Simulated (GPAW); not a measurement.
**MgO (Periclase): plasmons and their dispersion**

Aim: the loss function of MgO (Periclase) against energy and momentum transfer, as electron energy-loss or inelastic X-ray scattering sees it. The cell comes from an older database entry, whose edges can differ from later determinations, mostly by under a per cent.

Method: DFT, PBE, plane-wave PAW (GPAW data sets), scalar-relativistic, RPA, finite momentum transfer, in GPAW 26.7.0.

Most raw output is cut from this account.

The database entry behind the starting cell differs from later determinations by our own check (about 0.1 % long), so it need not match the best structure at ambient conditions.

## (1) The structure

The structure is cubic, space group Fm-3m (No. 225). Conventional cell: a = 4.217 Å, b = 4.217 Å, c = 4.217 Å, α = 90.00°, β = 90.00°, γ = 90.00°. Nearest to Mg lie 6 O at 2.11 Å. O has 6 Mg at 2.11 Å nearest. Farther neighbours and most contacts between anions are not listed.

As a file:

```cif
data_structure
_symmetry_space_group_name_H-M 'Fm-3m'
_symmetry_Int_Tables_number 225
_cell_length_a 4.2170
_cell_length_b 4.2170
_cell_length_c 4.2170
_cell_angle_alpha 90.000
_cell_angle_beta 90.000
_cell_angle_gamma 90.000
_cell_volume 74.99
loop_
_atom_site_label
_atom_site_type_symbol
_atom_site_symmetry_multiplicity
_atom_site_Wyckoff_symbol
_atom_site_fract_x
_atom_site_fract_y
_atom_site_fract_z
_atom_site_occupancy
Mg1 Mg 4 a 0.00000 0.00000 0.00000 1
O1 O 4 b 0.50000 0.00000 0.00000 1
```

## (2) Ground state

The self-consistent density comes first; it also tells whether there is a gap, which decides the occupations and the need for a Drude term.

This step: DFT, PBE, plane-wave PAW (GPAW data sets), scalar-relativistic, ground state (GPAW 26.7.0).

Contents of gs.py:

```python
from ase import Atoms
from ase.dft.bandgap import bandgap
from gpaw import GPAW, PW, FermiDirac

atoms = Atoms(['Mg', 'O'],
              cell=[[0.000000000000, 2.108500000000, 2.108500000000],
                    [2.108500000000, 0.000000000000, 2.108500000000],
                    [2.108500000000, 2.108500000000, 0.000000000000]],
              scaled_positions=[[0.000000000000, 0.000000000000, 0.000000000000],
                                [0.500000000000, 0.500000000000, 0.500000000000]],
              pbc=[True, True, True])
atoms.calc = GPAW(mode=PW(500), xc='PBE', kpts={'size': (11, 11, 11), 'gamma': True},
                  occupations=FermiDirac(0.05), maxiter=150, txt='gs.txt')
print('energy (eV)', atoms.get_potential_energy())
print('Fermi level (eV)', atoms.calc.get_fermi_level())
print('valence electrons', atoms.calc.get_number_of_electrons())
print('gap (eV)', bandgap(atoms.calc, output=None)[0])
print('direct gap (eV)', bandgap(atoms.calc, direct=True, output=None)[0])
atoms.calc.write('gs.gpw')
```

Run with:

```console
$ OMP_NUM_THREADS=1 python gs.py
```

Elapsed: 11 s, on 1 thread of Arm Neoverse N1, shared host; peak memory 0.13 GiB.

This step gave:

```
energy                 : -11.78 eV
Fermi energy           : 5.770 eV
gap on the k-mesh      : 4.742 eV
direct gap on the mesh : 4.742 eV
electrons              : 16
```

There is a gap, 4.74 eV on this mesh (points off the mesh can give less).

## (3) Bands for the response

At the fixed density, many empty bands are solved on the mesh of the response, since the spectrum sums over them.

This step: DFT, PBE, plane-wave PAW (GPAW data sets), scalar-relativistic, bands at fixed density (GPAW 26.7.0).

Contents of nscf.py:

```python
from ase.dft.bandgap import bandgap
from gpaw import GPAW, FermiDirac

calc = GPAW('gs.gpw').fixed_density(kpts={'size': (19, 19, 19), 'gamma': True}, nbands=33, convergence={'bands': 27},
                                    occupations=FermiDirac(0.001), txt='nscf.txt')
print('gap (eV)', bandgap(calc, output=None)[0])
print('direct gap (eV)', bandgap(calc, direct=True, output=None)[0])
print('top band over the Fermi level (eV)', min(calc.get_eigenvalues(kpt=k)[26] for k in range(len(calc.get_ibz_k_points()))) - calc.get_fermi_level())
calc.write('full.gpw', mode='all')
```

Run with:

```console
$ OMP_NUM_THREADS=1 python nscf.py
```

The job ended after 89 s (1 thread; peak memory 0.21 GiB).

Read-outs, printed or worked out from the files:

```
gap on the k-mesh : 4.727 eV
```

## (4) Loss at finite momentum

At finite momentum transfer the loss function −Im 1/ε shows plasmons and single-particle transitions.

This step: DFT, PBE, plane-wave PAW (GPAW data sets), scalar-relativistic, RPA, finite momentum transfer (GPAW 26.7.0).

Contents of eels.py:

```python
import numpy as np
from gpaw.response.df import DielectricFunction

df = DielectricFunction('full.gpw', frequencies={'type': 'nonlinear', 'domega0': 0.03, 'omega2': 8},
                        ecut=60,
                        eta=0.2,
                        nbands=27,
                        txt='df.txt')
for i, q_c in enumerate([[0.0526315789, 0.0000000000, 0.0000000000], [0.1052631579, 0.0000000000, 0.0000000000], [0.1578947368, 0.0000000000, 0.0000000000], [0.2105263158, 0.0000000000, 0.0000000000], [0.2631578947, 0.0000000000, 0.0000000000], [0.3157894737, 0.0000000000, 0.0000000000], [0.3684210526, 0.0000000000, 0.0000000000]]):
    df.get_eels_spectrum(xc='RPA', q_c=np.array(q_c), filename=f'eels_{i}.csv')
```

Run with:

```console
$ OMP_NUM_THREADS=1 python eels.py
```

Run time: 3.3 min. Hardware: 1 thread; peak memory 0.21 GiB.

This step gave:

```
centre of weight of the strongest loss peak in the window : 23.12 eV
```

The loss function −Im 1/ε(q,E) has structure finer than the step of the table below, so its rows give means over 2 eV, whole bins alone (the curve runs from 0 to 36 eV). Peaks (eV: height): q = 0.14 Å⁻¹ 20.4: 1.27, 23.6: 1.84, 31.7: 0.593; q = 0.27 Å⁻¹ 23.7: 1.77; q = 0.41 Å⁻¹ 23.2: 1.68; q = 0.54 Å⁻¹ 23.0: 1.57; q = 0.68 Å⁻¹ 15.3: 0.502, 23.0: 1.44.

The momentum lies along (-0.58, 0.58, 0.58). Loss function −Im 1/ε(q,E) against energy loss; means over each step:

```csv
energy loss (eV),q = 0.14 Å⁻¹,q = 0.27 Å⁻¹,q = 0.41 Å⁻¹,q = 0.54 Å⁻¹,q = 0.68 Å⁻¹,q = 0.81 Å⁻¹,q = 0.95 Å⁻¹
2,0.00191,0.00180,0.00163,0.00146,0.00130,0.00116,0.00102
4,0.00824,0.00617,0.00470,0.00383,0.00321,0.00273,0.00235
6,0.0567,0.0512,0.0402,0.0274,0.0154,0.00888,0.00610
8,0.0991,0.0941,0.0844,0.0773,0.0676,0.0518,0.0335
10,0.178,0.177,0.167,0.157,0.142,0.124,0.105
12,0.316,0.296,0.266,0.237,0.213,0.195,0.185
14,0.378,0.380,0.384,0.378,0.360,0.331,0.293
16,0.392,0.405,0.420,0.432,0.441,0.444,0.441
18,0.470,0.460,0.448,0.432,0.414,0.392,0.367
20,1.04,0.999,0.935,0.856,0.775,0.699,0.631
22,1.42,1.38,1.33,1.25,1.16,1.04,0.916
24,1.69,1.64,1.56,1.46,1.35,1.25,1.15
26,0.966,0.967,0.959,0.938,0.897,0.834,0.765
28,0.504,0.512,0.533,0.552,0.566,0.569,0.552
30,0.397,0.409,0.427,0.436,0.442,0.444,0.444
32,0.524,0.514,0.500,0.492,0.489,0.492,0.502
34,0.408,0.423,0.454,0.489,0.523,0.548,0.557
```

## (5) Loss with ALDA

ALDA on top of RPA lets exchange and correlation respond too.

This step: DFT, PBE, plane-wave PAW (GPAW data sets), scalar-relativistic, linear-response TDDFT with the ALDA kernel, finite momentum transfer (GPAW 26.7.0).

eels.py: that of step 4 with these lines changed.

```diff
@@ -9,2 +9,2 @@
 for i, q_c in enumerate([[0.0526315789, 0.0000000000, 0.0000000000], [0.1052631579, 0.0000000000, 0.0000000000], [0.1578947368, 0.0000000000, 0.0000000000], [0.2105263158, 0.0000000000, 0.0000000000], [0.2631578947, 0.0000000000, 0.0000000000], [0.3157894737, 0.0000000000, 0.0000000000], [0.3684210526, 0.0000000000, 0.0000000000]]):
-    df.get_eels_spectrum(xc='RPA', q_c=np.array(q_c), filename=f'eels_{i}.csv')
+    df.get_eels_spectrum(xc='ALDA', q_c=np.array(q_c), filename=f'eels_{i}.csv')
```

Run with:

```console
$ OMP_NUM_THREADS=1 python eels.py
```

Elapsed: 3.3 min, on 1 thread; peak memory 0.3 GiB.

Numbers from this step:

```
centre of weight of the strongest loss peak in the window : 23.07 eV
```

The loss function −Im 1/ε(q,E) has structure finer than the step of the table below, so its rows give means over 2 eV, whole bins alone (the curve runs from 0 to 36 eV). Peaks (eV: height): q = 0.14 Å⁻¹ 23.6: 1.93, 31.5: 0.621; q = 0.27 Å⁻¹ 23.0: 1.86; q = 0.41 Å⁻¹ 23.0: 1.78; q = 0.54 Å⁻¹ 23.0: 1.66; q = 0.68 Å⁻¹ 23.0: 1.53.

The momentum lies along (-0.58, 0.58, 0.58). Table of loss function −Im 1/ε(q,E) by energy loss; means over each step:

```csv
energy loss (eV),q = 0.14 Å⁻¹,q = 0.27 Å⁻¹,q = 0.41 Å⁻¹,q = 0.54 Å⁻¹,q = 0.68 Å⁻¹,q = 0.81 Å⁻¹,q = 0.95 Å⁻¹
2,0.00187,0.00177,0.00165,0.00150,0.00136,0.00123,0.00111
4,0.00800,0.00604,0.00475,0.00393,0.00335,0.00291,0.00255
6,0.0545,0.0495,0.0402,0.0279,0.0160,0.00942,0.00661
8,0.0947,0.0906,0.0853,0.0795,0.0711,0.0560,0.0374
10,0.167,0.167,0.169,0.163,0.153,0.139,0.122
12,0.299,0.284,0.270,0.245,0.224,0.210,0.203
14,0.364,0.367,0.372,0.376,0.372,0.358,0.334
16,0.380,0.395,0.412,0.427,0.439,0.446,0.447
18,0.464,0.458,0.451,0.442,0.432,0.418,0.400
20,1.06,1.03,0.973,0.905,0.830,0.758,0.692
22,1.52,1.49,1.43,1.36,1.26,1.15,1.03
24,1.76,1.70,1.60,1.49,1.37,1.26,1.15
26,0.967,0.974,0.974,0.960,0.923,0.863,0.792
28,0.493,0.499,0.524,0.544,0.560,0.566,0.555
30,0.431,0.443,0.457,0.465,0.470,0.474,0.475
32,0.540,0.533,0.530,0.529,0.532,0.541,0.556
34,0.419,0.433,0.466,0.503,0.541,0.569,0.581
```

The centre of weight of the strongest loss peak stays at 23.1 eV, at about the same cost with the bands' step included (this step alone took 3.3 min, against 3.3 min).

## (6) Results

* centre of weight of the strongest loss peak in the window (loss at finite momentum, q = 0.14 per Å): 23.1 eV
* centre of weight of the strongest loss peak in the window (loss with ALDA, q = 0.14 per Å): 23.1 eV

The centre of weight of the loss peak changes by under 1 % in “loss with ALDA”. At q = 0.14 Å⁻¹ the loss function has distinct maxima near 13.4 eV, 20.4 eV, 23.6 eV and 31.7 eV. Loss at finite momentum: the centre of weight of the main loss peak, taken over the points above half height, moves from 23.1 eV at q = 0.14 Å⁻¹ to 23.7 eV at 0.95 Å⁻¹. Loss with ALDA: the centre of weight of the main loss peak, taken over the points above half height, moves from 23.1 eV at q = 0.14 Å⁻¹ to 23.4 eV at 0.95 Å⁻¹. Heights and fine structure depend on the k-mesh and the broadening typed. The window ends at 36 eV, and stronger loss can lie above it. Excitons are missing, and the PBE gap sets the onset of loss too low as a rule.

[Machine, clock and banner lines and Python warnings are left out of the logs.]

[Logs are printed without paths, hosts, clocks, repeated set-up lines and the standing remarks that a program may print on its own settings, such as how far it seeks lower states.]

[Hosts, paths, dates, database ids (printed as entryN), source tags and the programs' standing remarks are cut or masked in the printed files.]
